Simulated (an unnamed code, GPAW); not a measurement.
**LiCuSO (model structure): what the settings do to the optical spectrum**

Aim: to see which settings the spectrum of LiCuSO (model structure) depends on. The structure is a model built here, which may or may not match a known phase. It was built so: 1 of the 2 O atoms of the cell replaced by S in the C2/m structure of LiCuO2. The cell is first relaxed with the unnamed code.

Program: GPAW 26.7.0. Level of theory: DFT, LDA, plane-wave PAW (GPAW data sets), scalar-relativistic, RPA, optical limit. Results are calculated unless marked as measured.

### 1. The structure

Symmetry: Cm, No. 8, monoclinic system. Conventional cell: a = 6.217 Å, b = 2.939 Å, c = 6.005 Å, α = 90.00°, β = 119.43°, γ = 90.00°. Nearest to Cu lie 2 S at 1.99 Å and 2 O at 1.99 Å. S has 2 Cu at 1.99 Å and 3 Li at 2.30 to 2.31 Å nearest. O has 2 Cu at 1.99 Å and 3 Li at 2.30 to 2.31 Å nearest. Nearest to Li lie 3 O at 2.30 to 2.31 Å and 3 S at 2.30 to 2.31 Å. 1 of the 2 O atoms of the cell replaced by S in the C2/m structure of LiCuO2. Farther neighbours and most contacts between anions are not listed.

### 2. Relaxation

The structure was built or cut out here, so it is relaxed before any spectrum is computed.

This step: DFT, LDA, plane-wave PAW, default files, scalar-relativistic, relaxation (unnamed code).

The input, input.yaml:

```yaml
crystal:
  lattice:
    - [3.10835989, -1.46932525, 0.0]
    - [3.10835989, 1.46932525, 0.0]
    - [-2.95115514, 0.0, 5.23033536]
  atoms:
    - { symbol: Cu, position: [0.0, 0.0, 0.0] }
    - { symbol: S, position: [0.57527705, 0.57527705, 0.2521442] }
    - { symbol: O, position: [0.42472295, 0.42472295, 0.7478558] }
    - { symbol: Li, position: [0.0, 0.0, 0.5] }
kpoints:
  mp_grid: { grid: [9, 9, 5] }
scf:
  occupations: { method: fermi_dirac, width: 0.05 }
hamiltonian:
  xc: lda
output:
  forces: true
  stress: true
  write_density: true
  write_potential: true
  elf: true
  volumetric_format: npy
relax:
  f_tol: 0.02
  max_steps: 50
  cell: {}
```

The run is started by

```sh
dft run input.yaml --threads 1 --pin off --max-ram 4096MiB --backend cpu --events-out ev --progress --plain --runs-dir out
```

Numbers of over 12 decimals in the logs are rounded to 6 here.

Log:

```text
Engine: dft, aarch64-unknown-linux-gnu
Pseudopotentials: kind: paw
Pseudopotential: Cu, paw, valence charge 19, recommended cutoff 420 eV (normal), Cu.paw
Pseudopotential: S, paw, valence charge 6, recommended cutoff 420 eV (normal), S.paw
Pseudopotential: O, paw, valence charge 6, recommended cutoff 420 eV (normal), O.paw
[...]
cell:  # Å, volume = 47.9976 Å³
    - [2.945901, -1.423853, -0.465926]
    - [2.945901, 1.423853, -0.465926]
    - [-3.580911, 2.3480781930377297e-16, 6.287816]
  atoms:
    - { symbol: Cu, position: [0.020978, 0.020978, -0.044276] }
    - { symbol: S, position: [0.550515, 0.550515, 0.196029] }
    - { symbol: O, position: [0.411886, 0.411886, 0.735345] }
    - { symbol: Li, position: [0.016621, 0.016621, 0.612902] }
[key lines of the parts left out:]
SCF converged after 6 iterations
Free energy (F): -8182.944335 eV
Fermi energy:    7.840189 eV
P = ⅓ Tr σ = 0.0020 GPa (0.020 kbar)
```

It took 7.1 min on 1 thread of Arm Neoverse V2, shared host; peak memory 0.43 GiB.

The steps of the relaxation (22 of 32):

```
step  energy less that of the first step (eV)  largest force component (eV/Å)  pressure (GPa)  volume (Å³)
   1                                   0.0000                          5.1541            6.08        47.78
   2                                  -0.6726                          1.6058           -0.04        48.11
   4                                  -0.9407                          0.5858            0.43        47.69
   5                                  -0.9940                          0.3335            0.37        47.30
   7                                  -1.0393                          0.3783           -0.23        46.12
   8                                  -1.0435                          0.2628           -0.25        46.98
  10                                  -1.0491                          0.2573            0.56        46.14
  11                                  -1.0555                          0.0213            0.05        46.30
 13*                                  -1.0663                          0.0033            0.26        46.33
  14                                  -1.0702                          0.0368            0.24        46.67
  16                                  -1.0712                          0.0202            0.20        46.99
  17                                  -1.0710                          0.0245            0.07        47.12
 19*                                  -1.0751                          0.0016            0.11        47.10
  20                                  -1.0756                          0.0095            0.09        47.37
  22                                  -1.0754                          0.0086            0.04        47.64
  23                                  -1.0754                          0.0035            0.01        47.65
  25                                  -1.0776                          0.0102            0.02        47.75
  26                                  -1.0773                          0.0093           -0.06        47.94
  28                                  -1.0774                          0.0007            0.00        47.90
 29*                                  -1.0781                          0.0009            0.00        47.90
  31                                  -1.0780                          0.0007            0.00        48.00
 32*                                  -1.0782                          0.0007            0.00        48.00
```

Relaxation steps marked * repeat the geometry before them on a plane-wave basis chosen anew for their cell, so energy and pressure can jump there. Other such steps can lie between the rows shown. Relaxation step 10 was tried and not accepted.

Forces are held to the 2 operations that the run works with; a distortion that breaks them can't arise in this run.

```
     cell as run  before   after   change
           a (Å)   3.438   3.305   -3.9 %
           b (Å)   3.438   3.305   -3.9 %
           c (Å)   6.005   7.236  +20.5 %
           α (°)  116.38  124.31   +6.8 %
           β (°)  116.38  124.31   +6.8 %
           γ (°)   50.60   51.04   +0.9 %
volume (Å³/atom)   11.94   12.00   +0.5 %
```

The atoms that moved most (Å, as changes of fractional coordinates times the final cell):

```
atom      dx     dy      dz  length
 Li4  -0.306  0.000   0.694   0.759
 Cu1   0.282  0.000  -0.298   0.410
  S2   0.055  0.000  -0.330   0.334
  O3  -0.031  0.000  -0.067   0.073
```

The relaxed structure:

```xyz
4
Lattice="2.9459 -1.4239 -0.4659 2.9459 1.4239 -0.4659 -3.5809 0.0000 6.2878" Properties=species:S:1:pos:R:3 pbc="T T T"
Cu    0.2821    0.0000   -0.2979
S     2.5416    0.0000    0.7196
O    -0.2065    0.0000    4.2399
Li   -2.0968    0.0000    3.8383
```

The relaxation ends with a largest force component of 6.6e-4 eV/Å and a pressure of 0.00 GPa.

### 3. Ground state

The self-consistent density comes first; it also tells whether there is a gap, which decides the occupations and the need for a Drude term.

This step: DFT, LDA, plane-wave PAW (GPAW data sets), scalar-relativistic, ground state (GPAW 26.7.0).

The input, gs.py:

```python
from ase import Atoms
from ase.dft.bandgap import bandgap
from gpaw import GPAW, PW, FermiDirac

atoms = Atoms(['Cu', 'S', 'O', 'Li'],
              cell=[[2.94590117, -1.42385281, -0.46592599],
                    [2.94590117, 1.42385281, -0.46592599],
                    [-3.58091115, 0.00000000, 6.28781577]],
              scaled_positions=[[0.02097798, 0.02097798, 0.95572371],
                                [0.55051550, 0.55051550, 0.19602948],
                                [0.41188599, 0.41188599, 0.73534468],
                                [0.01662053, 0.01662053, 0.61290213]],
              pbc=[True, True, True])
atoms.calc = GPAW(mode=PW(500), xc='LDA', kpts={'size': (9, 9, 4), 'gamma': True},
                  occupations=FermiDirac(0.05), maxiter=150, txt='gs.txt')
print('energy (eV)', atoms.get_potential_energy())
print('Fermi level (eV)', atoms.calc.get_fermi_level())
print('valence electrons', atoms.calc.get_number_of_electrons())
print('gap (eV)', bandgap(atoms.calc, output=None)[0])
print('direct gap (eV)', bandgap(atoms.calc, direct=True, output=None)[0])
atoms.calc.write('gs.gpw')
```

The run is started by

```sh
OMP_NUM_THREADS=1 python gs.py
```

Log:

```text
__  _  _
 | _ |_)|_||  |
 |__||  | ||/\| - 26.7.0

Versions:
  Python: 3.12.14
  ASE:    3.29.0
  Numpy:  2.5.5
  Scipy:  1.18.1
  Libxc:  7.0.0

Input parameters:
  mode=PW(ecut=500.0),
  kpts=MonkhorstPack(size=(9, 9, 4), gamma=True),
  maxiter=150,
  occupations=Occupations(name='fermi-dirac', width=0.05, fixmagmom=False),
  xc=XC(name='LDA')

Diagonalizing LCAO Hamiltonian
Converting LCAO to pw mode

       Cu

[...]
| band index |      eig [eV] | occ [0-2] |
|          0 |       -12.771 |     2.000 |
|        ... |               |           |
|          3 |        -0.034 |     2.000 |
|          4 |         0.556 |     2.000 |
[...]
|         17 |        16.231 |     0.000 |
|         18 |        17.255 |     0.000 |

No gap
No difference between direct/indirect transitions

--- standard output ---
energy (eV) -20.087947
Fermi level (eV) 4.851376
valence electrons 24.0
gap (eV) 0.0
direct gap (eV) 0.0
[key lines of the parts left out:]
Converged in 11 steps
Free energy:     -20.092003
dipole moment: (-19.809631, -0.000000, 11.080445)  # |e|*Ang
```

This run has no spin polarisation, although Cu can carry a moment.

Numbers from this step:

| Item | Value |
| --- | --- |
| energy | -20.09 eV |
| Fermi energy | 4.851 eV |
| electrons | 24 |

There are states at the Fermi level within the smearing, so the occupations stay smeared and the carriers get a Drude term.

### 4. Bands for the response

The response needs many more empty bands than the density does.

This step: DFT, LDA, plane-wave PAW (GPAW data sets), scalar-relativistic, bands at fixed density (GPAW 26.7.0).

The input, nscf.py:

```python
from ase.dft.bandgap import bandgap
from gpaw import GPAW, FermiDirac

calc = GPAW('gs.gpw').fixed_density(kpts={'size': (14, 14, 6), 'gamma': True}, nbands=43, convergence={'bands': 37},
                                    occupations=FermiDirac(0.05), txt='nscf.txt')
print('gap (eV)', bandgap(calc, output=None)[0])
print('direct gap (eV)', bandgap(calc, direct=True, output=None)[0])
print('top band over the Fermi level (eV)', min(calc.get_eigenvalues(kpt=k)[36] for k in range(len(calc.get_ibz_k_points()))) - calc.get_fermi_level())
calc.write('full.gpw', mode='all')
```

The run is started by

```sh
OMP_NUM_THREADS=1 python nscf.py
```

Log:

```text
Diagonalizing LCAO Hamiltonian
Converting LCAO to pw mode
convergence criteria:
- Maximum integral of absolute [eigenst]ate change: 4e-08 eV^2 / valence electron
maximum number of iterations: 150

SCF iterations
|iter     |      energy | eigst |  dens |
|iter:   1||             | +3.34 |       |
|iter:   2||             | +1.95 |       |
|iter:   3||             | +1.08 |       |
[...]
|iter:  12||             | -6.26 |       |
|iter:  13||             | -7.00 |       |
|iter:  14||             | -7.50c|       |
SCF steps: 14
  __  _  _
 | _ |_)|_||  |
 |__||  | ||/\| - 26.7.0

Versions:
  Python: 3.12.14
  ASE:    3.29.0
  Numpy:  2.5.5
  Scipy:  1.18.1
  Libxc:  7.0.0

Input parameters:
  mode=PW(ecut=500.0),
  convergence={'bands': 37},
  gpts=array([18, 18, 40]),
  kpts=MonkhorstPack(size=(14, 14, 6), gamma=True),
  maxiter=150,
  nbands=43,
  occupations=Occupations(name='fermi-dirac', width=0.05, fixmagmom=False),
  parallel={},
  xc=XC(name='LDA')

--- standard output ---
gap (eV) 0.0
direct gap (eV) 0.0
top band over the Fermi level (eV) 29.106727
```

### 5. Dielectric function, RPA

Transitions between filled and empty bands, summed over the zone, give the optical response, so mesh, band count and broadening shape it.

The induced potential is part of this response.

This step: DFT, LDA, plane-wave PAW (GPAW data sets), scalar-relativistic, RPA, optical limit (GPAW 26.7.0).

The input, df.py:

```python
from gpaw.response.df import DielectricFunction

df = DielectricFunction('full.gpw', frequencies={'type': 'nonlinear', 'domega0': 0.03, 'omega2': 8},
                        ecut=50,
                        eta=0.1,
                        nbands=37,
                        rate=0.03,
                        txt='df.txt')
for direction in ['x', 'y', 'z']:
    df.get_dielectric_function(xc='RPA', direction=direction, filename=f'df_{direction}.csv')
```

The run is started by

```sh
OMP_NUM_THREADS=1 python df.py
```

Log:

```text
Using integrator: PointIntegrator
NonLinearFrequencyDescriptor(from 0.000 to 51.018 eV, 468 points)
Nonperiodic BCs:  [False False False]
Using integrator: PointIntegrator
NonLinearFrequencyDescriptor(from 0.000 to 51.018 eV, 468 points)
Nonperiodic BCs:  [False False False]
Using integrator: PointIntegrator

Calculating chi0 body with:
    Ground state adapter containing:
    Number of spins: 1
    Number of kpoints: 1176
    Number of irreducible kpoints: 324
    Number of completely occupied states: 10
    Number of partially occupied states: 13

[...]
Integral kind: spectral function wings

Calculating drude chi0 with:
    Number of frequency points:468
    Plasma frequency decay rate: 0.03 eV

    Ground state adapter containing:
    Number of spins: 1
    Number of kpoints: 1176
    Number of irreducible kpoints: 324
    Number of completely occupied states: 10
    Number of partially occupied states: 13

Symmetries of q_c:
    Direct symmetries (Uq -> q): 2
    Indirect symmetries (TUq -> q): 2
In total 4 allowed symmetries.

324 groups of equivalent kpoints. 72.448980% reduction.

Integral kind: intraband
Plasma frequency:
[[3.42+0.j   0.  -0.j   0.  -1.51j]
 [0.  -0.j   3.95-0.j   0.  +0.j  ]
 [0.  -1.51j 0.  +0.j   2.31-0.j  ]]
```

The Im ε has structure finer than the step of the table below, so its rows give means over 1 eV, whole bins alone (the curve runs from 0.305 to 25.0 eV). Peaks (eV: height): E ∥ x 0.7: 25.4, 6.1: 4.78; E ∥ y 0.7: 31.4, 1.8: 20.6; E ∥ z 0.8: 10.2, 6.3: 3.99.

Sum at mesh points, not converged in k. Im ε against photon energy; means over each step:

```
photon energy (eV)  E ∥ x  E ∥ y  E ∥ z
                 1   14.8   22.6   6.98
                 2   3.01   14.5   2.63
                 3   2.63   7.12   1.81
                 4   1.64   3.44   1.09
                 5   1.90   3.07   2.68
                 6   4.04   3.86   3.59
                 7   4.38   2.60   2.86
                 8   3.66   2.75   2.98
                 9   2.97   3.28   3.35
                10   2.68   3.23   3.05
                11   2.52   2.26   2.76
                12   2.18   1.78   2.44
                13   1.63   1.63   2.25
                14   1.44   1.65   1.94
                15   1.55   1.45   1.88
                16   1.41   1.06   1.58
                17   1.08   1.03   1.33
                18  0.902  0.991   1.11
                19  0.747  0.856  0.847
                20  0.621  0.710  0.694
                21  0.531  0.555  0.575
                22  0.511  0.509  0.583
                23  0.447  0.468  0.504
                24  0.424  0.422  0.421
```

### 6. Fewer bands

Against step 5, at the same geometry, the band count changes.

How many empty bands does the window need?

Changes to df.py since step 5:

```diff
@@ -5,6 +5,6 @@
                         eta=0.1,
-                        nbands=37,
+                        nbands=20,
                         rate=0.03,
                         txt='df.txt')
-for direction in ['x', 'y', 'z']:
+for direction in ['x']:
     df.get_dielectric_function(xc='RPA', direction=direction, filename=f'df_{direction}.csv')
```

The run is started by

```sh
OMP_NUM_THREADS=1 python df.py
```

Log:

```text
Using integrator: PointIntegrator
NonLinearFrequencyDescriptor(from 0.000 to 31.689 eV, 401 points)
Nonperiodic BCs:  [False False False]
Using integrator: PointIntegrator
NonLinearFrequencyDescriptor(from 0.000 to 31.689 eV, 401 points)
Nonperiodic BCs:  [False False False]
Using integrator: PointIntegrator

Calculating chi0 body with:
    Ground state adapter containing:
    Number of spins: 1
    Number of kpoints: 1176
    Number of irreducible kpoints: 324
    Number of completely occupied states: 10
    Number of partially occupied states: 13

[...]
Integral kind: spectral function wings

Calculating drude chi0 with:
    Number of frequency points:401
    Plasma frequency decay rate: 0.03 eV

    Ground state adapter containing:
    Number of spins: 1
    Number of kpoints: 1176
    Number of irreducible kpoints: 324
    Number of completely occupied states: 10
    Number of partially occupied states: 13

Symmetries of q_c:
    Direct symmetries (Uq -> q): 2
    Indirect symmetries (TUq -> q): 2
In total 4 allowed symmetries.

324 groups of equivalent kpoints. 72.448980% reduction.

Integral kind: intraband
Plasma frequency:
[[3.42+0.j   0.  -0.j   0.  -1.51j]
 [0.  -0.j   3.95-0.j   0.  +0.j  ]
 [0.  -1.51j 0.  +0.j   2.31-0.j  ]]
```

The runs together. Im ε against photon energy; read off at these points:

```
photon energy (eV)  base run  fewer bands
               0.7      24.8         24.6
               1.0      15.4         15.4
               2.0      2.84         2.83
               3.0      2.86         2.83
               4.0      1.49         1.52
               5.0      1.62         1.60
               6.0      4.12         4.12
               6.1      4.69         4.71
               7.0      4.72         4.61
               8.0      3.87         3.85
               9.0      3.20         3.27
              10.0      2.75         2.80
              11.0      2.55         2.59
              12.0      2.14            -
              13.0      1.68            -
              14.0      1.45            -
              15.0      1.62            -
              16.0      1.44            -
              17.0      1.10            -
              18.0     0.901            -
              19.0     0.766            -
              20.0     0.634            -
              21.0     0.527            -
              22.0     0.533            -
              23.0     0.456            -
              24.0     0.412            -
```

The most distinct maxima of the Im ε (base run) lie at 0.72 and 6.12 eV, the highest at 0.716 eV.

[end of part 1 of 2]

[Machine, clock and banner lines and Python warnings are left out of the logs.]

[Logs are printed without paths, hosts, clocks, repeated set-up lines and the standing remarks that a program may print on its own settings, such as how far it seeks lower states.]

[Hosts, paths, dates, database ids (printed as entryN), source tags and the programs' standing remarks are cut or masked in the printed files.]
